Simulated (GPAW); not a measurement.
# Cost against accuracy in the optics of InCo3P (model structure)

How far do the settings move the optical read-outs of InCo3P (model structure)? The structure is a model built here, which may or may not match a known phase. It was built so: All N replaced by P in the Pm-3m structure of InCo3N. The cell given below was relaxed beforehand with the unnamed code.

Program: GPAW 26.7.0. Level of theory: DFT, PBE, plane-wave PAW (GPAW data sets), scalar-relativistic, RPA, optical limit. Results are calculated unless marked as measured.

## Step 1: Set-up

The structure is cubic, space group Pm-3m (No. 221). The conventional cell has a = 4.154 Å, b = 4.154 Å, c = 4.154 Å, α = 90.00°, β = 90.00°, γ = 90.00°. Nearest to In lie 12 Co at 2.94 Å. Co has 2 P at 2.08 Å and 4 In at 2.94 Å and 8 Co at 2.94 Å nearest. P has 6 Co at 2.08 Å nearest. All N replaced by P in the Pm-3m structure of InCo3N. Farther neighbours are not listed.

## Step 2: Ground state

First the ground state: is it a metal or has it a gap?

This step: DFT, PBE, plane-wave PAW (GPAW data sets), scalar-relativistic, ground state (GPAW 26.7.0).

File gs.py:

```python
from ase import Atoms
from ase.dft.bandgap import bandgap
from gpaw import GPAW, PW, FermiDirac

atoms = Atoms(['In', 'Co', 'Co', 'Co', 'P'],
              cell=[[4.15363617, 0.00000000, 0.00000000],
                    [0.00000000, 4.15363617, 0.00000000],
                    [0.00000000, 0.00000000, 4.15363617]],
              scaled_positions=[[1.00000000, 0.00000000, 0.00000000],
                                [0.00000000, 0.50000000, 0.50000000],
                                [0.50000000, 1.00000000, 0.50000000],
                                [0.50000000, 0.50000000, 0.00000000],
                                [0.50000000, 0.50000000, 0.50000000]],
              pbc=[True, True, True])
atoms.set_initial_magnetic_moments([0.0, 2.0, 2.0, 2.0, 0.0])
atoms.calc = GPAW(mode=PW(450), xc='PBE', kpts={'size': (6, 6, 6), 'gamma': True},
                  occupations=FermiDirac(0.05), maxiter=150, txt='gs.txt')
print('energy (eV)', atoms.get_potential_energy())
print('Fermi level (eV)', atoms.calc.get_fermi_level())
print('valence electrons', atoms.calc.get_number_of_electrons())
print('gap (eV)', bandgap(atoms.calc, output=None)[0])
print('direct gap (eV)', bandgap(atoms.calc, direct=True, output=None)[0])
print('moments', atoms.get_magnetic_moments().round(3).tolist())
atoms.calc.write('gs.gpw')
```

Launch:

```bash
OMP_NUM_THREADS=1 python gs.py
```

Numbers of over 12 decimals in the logs are rounded to 6 here.

Output:

```text
__  _  _
 | _ |_)|_||  |
 |__||  | ||/\| - 26.7.0

Versions:
  Python: 3.12.14
  ASE:    3.29.0
  Numpy:  2.5.5
  Scipy:  1.18.1
  Libxc:  7.0.0

Input parameters:
  mode=PW(ecut=450.000000),
  kpts=MonkhorstPack(size=(6, 6, 6), gamma=True),
  maxiter=150,
  occupations=Occupations(name='fermi-dirac', width=0.05, fixmagmom=False),
  xc=XC(name='PBE')

Diagonalizing LCAO Hamiltonian
Converting LCAO to pw mode
[...]
|         30 |        18.063 |     0.000 |        18.133 |     0.000 |
|        ... |               |           |               |           |
|         34 |        23.994 |     0.000 |        24.015 |     0.000 |

No gap
No difference between direct/indirect transitions

--- standard output ---
energy (eV) -31.964295
Fermi level (eV) 9.250308
valence electrons 45.0
gap (eV) 0.0
direct gap (eV) 0.0
moments [-0.014, 0.674, 0.674, 0.674, -0.005]
[key lines of the parts left out:]
Converged in 14 steps
Free energy:     -31.983838
dipole moment: (-24.995839, -24.995839, -24.995839)  # |e|*Ang
```

Elapsed: 54 s, on 1 thread of Arm Neoverse V2, shared host; peak memory 0.19 GiB.

This step gave:

```
energy       : -31.96 eV
Fermi energy : 9.250 eV
electrons    : 45
site moments : -0.014, 0.674, 0.674, 0.674, -0.005 μB
```

There are states at the Fermi level within the smearing, so the occupations stay smeared and the carriers get a Drude term.

## Step 3: Bands for the response

The response needs many more empty bands than the density does.

This step: DFT, PBE, plane-wave PAW (GPAW data sets), scalar-relativistic, bands at fixed density (GPAW 26.7.0).

File nscf.py:

```python
from ase.dft.bandgap import bandgap
from gpaw import GPAW, FermiDirac

calc = GPAW('gs.gpw').fixed_density(kpts={'size': (8, 8, 8), 'gamma': True}, nbands=48, convergence={'bands': 42},
                                    occupations=FermiDirac(0.05), txt='nscf.txt')
print('gap (eV)', bandgap(calc, output=None)[0])
print('direct gap (eV)', bandgap(calc, direct=True, output=None)[0])
calc.write('full.gpw', mode='all')
```

Launch:

```bash
OMP_NUM_THREADS=1 python nscf.py
```

Output:

```text
Diagonalizing LCAO Hamiltonian
Converting LCAO to pw mode
convergence criteria:
- Maximum integral of absolute [eigenst]ate change: 4e-08 eV^2 / valence electron
maximum number of iterations: 150

SCF iterations
|iter     |      energy | eigst |  dens |  magmom |
|iter:   1||             | +2.04 |       |  +1.9541|
|iter:   2||             | +1.32 |       |  +1.9541|
|iter:   3||             | +0.39 |       |  +1.9541|
[...]
|iter:  15||             | -7.13 |       |  +1.9541|
|iter:  16||             | -7.33 |       |  +1.9541|
|iter:  17||             | -7.69c|       |  +1.9541|
SCF steps: 17
  __  _  _
 | _ |_)|_||  |
 |__||  | ||/\| - 26.7.0

Versions:
  Python: 3.12.14
  ASE:    3.29.0
  Numpy:  2.5.5
  Scipy:  1.18.1
  Libxc:  7.0.0

Input parameters:
  mode=PW(ecut=450.000000),
  convergence={'bands': 42},
  gpts=array([21, 21, 21]),
  kpts=MonkhorstPack(size=(8, 8, 8), gamma=True),
  maxiter=150,
  nbands=48,
  occupations=Occupations(name='fermi-dirac', width=0.05, fixmagmom=False),
  parallel={},
  xc=XC(name='PBE')

--- standard output ---
gap (eV) 0.0
direct gap (eV) 0.0
```

The job ended after 2.2 min (1 thread; peak memory 0.27 GiB).

## Step 4: Dielectric function, RPA

Transitions between filled and empty bands, summed over the zone, give the optical response, so mesh, band count and broadening shape it.

The induced potential is part of this response.

This step: DFT, PBE, plane-wave PAW (GPAW data sets), scalar-relativistic, RPA, optical limit (GPAW 26.7.0).

File df.py:

```python
from gpaw.response.df import DielectricFunction

df = DielectricFunction('full.gpw', frequencies={'type': 'nonlinear', 'domega0': 0.03, 'omega2': 8},
                        ecut=50,
                        eta=0.15,
                        nbands=42,
                        rate=0.03,
                        txt='df.txt')
for direction in ['x']:
    df.get_dielectric_function(xc='RPA', direction=direction, filename=f'df_{direction}.csv')
```

Launch:

```bash
OMP_NUM_THREADS=1 python df.py
```

Output:

```text
Using integrator: PointIntegrator
NonLinearFrequencyDescriptor(from 0.000 to 31.689 eV, 401 points)
Nonperiodic BCs:  [False False False]
Using integrator: PointIntegrator
NonLinearFrequencyDescriptor(from 0.000 to 31.689 eV, 401 points)
Nonperiodic BCs:  [False False False]
Using integrator: PointIntegrator

Calculating chi0 body with:
    Ground state adapter containing:
    Number of spins: 2
    Number of kpoints: 512
    Number of irreducible kpoints: 35
    Number of completely occupied states: 17
    Number of partially occupied states: 25

[...]
Integral kind: spectral function wings

Calculating drude chi0 with:
    Number of frequency points:401
    Plasma frequency decay rate: 0.03 eV

    Ground state adapter containing:
    Number of spins: 2
    Number of kpoints: 512
    Number of irreducible kpoints: 35
    Number of completely occupied states: 17
    Number of partially occupied states: 25

Symmetries of q_c:
    Direct symmetries (Uq -> q): 48
    Indirect symmetries (TUq -> q): 0
In total 48 allowed symmetries.

35 groups of equivalent kpoints. 93.1640625% reduction.

Integral kind: intraband
Plasma frequency:
[[2.78+0.j 0.  +0.j 0.  +0.j]
 [0.  -0.j 2.78+0.j 0.  +0.j]
 [0.  +0.j 0.  +0.j 2.78+0.j]]
```

Elapsed: 22 s, on 1 thread; peak memory 0.35 GiB.

Sum at mesh points, not converged in k. Table of Im ε, E ∥ x by photon energy; read off at these points:

```tsv
photon energy (eV)	Im ε, E ∥ x
0.50	33.2
1.00	18.9
1.50	12.9
2.00	8.67
2.50	9.98
3.00	10.5
3.50	14.3
3.64	14.9
4.00	14.2
4.50	9.70
5.00	7.87
5.50	7.54
6.00	6.89
6.50	5.92
7.00	6.25
7.50	5.08
8.00	4.19
8.50	3.80
9.00	3.47
9.50	2.67
10.00	1.87
10.50	1.52
11.00	1.44
11.50	1.63
12.00	1.30
12.50	1.12
13.00	1.03
13.50	1.03
14.00	0.902
14.50	0.875
15.00	0.895
15.50	0.899
16.00	0.763
16.50	0.752
17.00	0.730
```

The Im ε, E ∥ x has a distinct peak at 3.64 eV. 

## Step 5: Local-field cutoff, 100 eV

Local fields come from the short-wavelength part of the response; the cutoff sets how many plane waves describe it.

df.py, as its differences from that of step 4:

```diff
@@ -3,3 +3,3 @@
 df = DielectricFunction('full.gpw', frequencies={'type': 'nonlinear', 'domega0': 0.03, 'omega2': 8},
-                        ecut=50,
+                        ecut=100,
                         eta=0.15,
```

Launch:

```bash
OMP_NUM_THREADS=1 python df.py
```

Output:

```text
Using integrator: PointIntegrator
NonLinearFrequencyDescriptor(from 0.000 to 31.689 eV, 401 points)
Nonperiodic BCs:  [False False False]
Using integrator: PointIntegrator
NonLinearFrequencyDescriptor(from 0.000 to 31.689 eV, 401 points)
Nonperiodic BCs:  [False False False]
Using integrator: PointIntegrator

Calculating chi0 body with:
    Ground state adapter containing:
    Number of spins: 2
    Number of kpoints: 512
    Number of irreducible kpoints: 35
    Number of completely occupied states: 17
    Number of partially occupied states: 25

[...]
Integral kind: spectral function wings

Calculating drude chi0 with:
    Number of frequency points:401
    Plasma frequency decay rate: 0.03 eV

    Ground state adapter containing:
    Number of spins: 2
    Number of kpoints: 512
    Number of irreducible kpoints: 35
    Number of completely occupied states: 17
    Number of partially occupied states: 25

Symmetries of q_c:
    Direct symmetries (Uq -> q): 48
    Indirect symmetries (TUq -> q): 0
In total 48 allowed symmetries.

35 groups of equivalent kpoints. 93.1640625% reduction.

Integral kind: intraband
Plasma frequency:
[[2.78+0.j 0.  +0.j 0.  +0.j]
 [0.  -0.j 2.78+0.j 0.  +0.j]
 [0.  +0.j 0.  +0.j 2.78+0.j]]
```

It took 28 s on 1 thread; peak memory 0.82 GiB.

The runs together. The Im ε by photon energy; read off at these points:

```tsv
photon energy (eV)	base run	local-field cutoff, 100 eV
0.50	33.2	33.2
1.00	18.9	18.9
1.50	12.9	12.8
2.00	8.67	8.64
2.50	9.98	9.98
3.00	10.5	10.5
3.50	14.3	14.2
3.64	14.9	14.8
4.00	14.2	14.1
4.50	9.70	9.71
5.00	7.87	7.85
5.50	7.54	7.52
6.00	6.89	6.90
6.50	5.92	5.92
7.00	6.25	6.23
7.50	5.08	5.08
8.00	4.19	4.20
8.50	3.80	3.80
9.00	3.47	3.47
9.50	2.67	2.69
10.00	1.87	1.88
10.50	1.52	1.52
11.00	1.44	1.44
11.50	1.63	1.64
12.00	1.30	1.30
12.50	1.12	1.12
13.00	1.03	1.03
13.50	1.03	1.03
14.00	0.902	0.900
14.50	0.875	0.872
15.00	0.895	0.891
15.50	0.899	0.895
16.00	0.763	0.756
16.50	0.752	0.744
17.00	0.730	0.720
```

The Im ε (base run) has a distinct peak at 3.64 eV. 

## Step 6: A changed input

In this try the input is made faulty on purpose, to show what that does.

File df.py:

```python
from gpaw.response.df import DielectricFunction

df = DielectricFunction('full.gpw', frequencies={'type': 'nonlinear', 'domega0': 0.03, 'omega2': 8},
                        ecut=50,
                        eta=0.15,
                        nbands=42,
                        rate=0.03,
                        txt='df.txt')
for direction in ['w']:
    df.get_dielectric_function(xc='RPA', direction=direction, filename=f'df_{direction}.csv')
```

Launch:

```bash
OMP_NUM_THREADS=1 python df.py
```

Output:

```text
Using integrator: PointIntegrator
NonLinearFrequencyDescriptor(from 0.000 to 31.689 eV, 401 points)
Nonperiodic BCs:  [False False False]
Using integrator: PointIntegrator
NonLinearFrequencyDescriptor(from 0.000 to 31.689 eV, 401 points)
Nonperiodic BCs:  [False False False]
Using integrator: PointIntegrator

Calculating chi0 body with:
    Ground state adapter containing:
    Number of spins: 2
    Number of kpoints: 512
    Number of irreducible kpoints: 35
    Number of completely occupied states: 17
    Number of partially occupied states: 25

    Linear response parametrization:
    q_c: [0.0, 0.0, 0.0]
    Number of frequency points: 401
    Planewave cutoff: 50.0
    Number of bands: 42
    Number of planewaves: 57
    Broadening (eta): 0.15

Integrating chi0 body.

Symmetries of q_c:
    Direct symmetries (Uq -> q): 48
    Indirect symmetries (TUq -> q): 0
In total 48 allowed symmetries.

35 groups of equivalent kpoints. 93.1640625% reduction.

Integral kind: spectral function

Calculating chi0 optical extensions with:
    Ground state adapter containing:
    Number of spins: 2
    Number of kpoints: 512
    Number of irreducible kpoints: 35
    Number of completely occupied states: 17
    Number of partially occupied states: 25

    Linear response parametrization:
    Number of frequency points: 401
    Planewave cutoff: 50.0
    Number of bands: 42
    Number of planewaves: 57
    Broadening (eta): 0.15
Integrating chi0 head and wings.

Symmetries of q_c:
    Direct symmetries (Uq -> q): 48
    Indirect symmetries (TUq -> q): 0
In total 48 allowed symmetries.

35 groups of equivalent kpoints. 93.1640625% reduction.

Integral kind: spectral function wings

Calculating drude chi0 with:
    Number of frequency points:401
    Plasma frequency decay rate: 0.03 eV

    Ground state adapter containing:
    Number of spins: 2
    Number of kpoints: 512
    Number of irreducible kpoints: 35
    Number of completely occupied states: 17
    Number of partially occupied states: 25

Symmetries of q_c:
    Direct symmetries (Uq -> q): 48
    Indirect symmetries (TUq -> q): 0
In total 48 allowed symmetries.

35 groups of equivalent kpoints. 93.1640625% reduction.

Integral kind: intraband
Plasma frequency:
[[2.78+0.j 0.  +0.j 0.  +0.j]
 [0.  -0.j 2.78+0.j 0.  +0.j]
 [0.  +0.j 0.  +0.j 2.78+0.j]]

--- standard output ---
[traceback left out]
KeyError: 'w'
```

Wall time 23 s (1 thread); peak memory 0.34 GiB.

The run ended with an error.

The fault put into the input: a direction that is no axis.

The cure is to go back to the base run's input.

## Step 7: Summary of results

**Reading.** The carriers' damping of 0.03 eV is typed, not computed; it shapes the response at the lowest energies. Spin-orbit coupling is left out although heavy atoms are present. The magnetic state comes from one start and need not be the lowest. The curves end at 17 eV, about where the summed bands run out. In this version of GPAW the matrix elements of the optical limit are incomplete, which can lower ε − 1 by up to a tenth where first-row anions or d states rule, and shift it by more in d metals. GPAW's carrier term has the form −ωp²/(ω + i·rate)², which damps like twice the rate and fails at low energy, so the curves leave the lowest energies out. In the base run the sum runs over mesh points 0.19 Å⁻¹ apart with no interpolation, so peaks are partly noise of the mesh, and the Drude plasma energy, a sum over the Fermi surface, isn't converged.

[Machine, clock and banner lines and Python warnings are left out of the logs.]

[Logs are printed without paths, hosts, clocks, repeated set-up lines and the standing remarks that a program may print on its own settings, such as how far it seeks lower states.]

[Hosts, paths, dates, database ids (printed as entryN), source tags and the programs' standing remarks are cut or masked in the printed files.]
